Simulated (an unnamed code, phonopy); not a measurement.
## Lithium: free energy at 300 K against volume, fitted and tested on a withheld row

System: Lithium, 1 Li in the cell, space group Im-3m. From the study “Grüneisen parameters and expansion of Li (Lithium, Im-3m)”.

Method: DFT PBE, scalar-relativistic, plane waves, PAW (unnamed code). Settings shared by all rows: cutoff 420 eV.

Computed values, one withheld:

| volume (Å³/atom) | free energy at 300 K (meV/atom) |
| --- | --- |
| 19.658 | 3.57 |
| 19.962 | ? |
| 20.266 | 0.61 |
| 20.57 | -0.27 |
| 20.874 | -0.78 |
| 21.279 | -0.99 |

What free energy at 300 K should the row at volume = 19.962 Å³/atom hold? Fit a suitable law to the other rows.

**Law.** Energy against volume follows the Birch–Murnaghan form, which is a polynomial in the Eulerian strain: second order (which fixes B′ at 4), a parabola in t = (V/20.57)^(−2/3) − 1. In symbols, E = c0 + c1 t + c2 t², with free energy at 300 K in meV/atom.

**Fit.** Least squares on 5 rows gives c0 = -0.26689, c1 = 71.1988 and c2 = 1750.16.

| volume (Å³/atom) | t | computed | fit | computed − fit |
| --- | --- | --- | --- | --- |
| 19.658 | 0.030695 | 3.57 | 3.567 | 0.003 |
| 20.266 | 0.0099755 | 0.61 | 0.618 | -0.008 |
| 20.57 | 0 | -0.27 | -0.267 | -0.003 |
| 20.874 | -0.0097328 | -0.78 | -0.794 | 0.014 |
| 21.279 | -0.022338 | -0.99 | -0.984 | -0.006 |

The slope vanishes at t = -0.02034, so the minimum lies at V = 20.57 × (1 + t)^(−3/2) = 21.21 Å³/atom. There B = V d²E/dV² = (4/9)(1 + t)² (d²E/dt²) / V = 11.3 GPa.

**Prediction.** At volume = 19.962 Å³/atom, t = 0.020204, so the law predicts 1.886 meV/atom. The computed value is 1.88 meV/atom, within one unit of its last digit of the prediction. The row lies between fitted rows, so this is an interpolation. The miss is of the size of the rounding of the printed values.

Measured cost of this study's runs, whether or not they are used above (unnamed code, PBE, Li, 1 atom, cutoff 420 eV), all on 4 threads of Arm Neoverse V2, shared host:

| run | k-mesh | q-mesh | runs | wall time |
| --- | --- | --- | --- | --- |
| SCF | 8×8×8 | – | 1 | 0.21 s |
| cell relaxation | 16×16×16 | – | 2 | 1.4 s each |
| DFPT phonons | 16×16×16 | 4×4×4 | 6 | 21 to 25 s each |
| SCF | 16×16×16 | – | 5 | 0.31 to 0.34 s each |

[Hosts, paths, dates, database ids (printed as entryN), source tags and the programs' standing remarks are cut or masked in the printed files.]

[A step with changed settings may run another functional than the one named; its input shows which.]
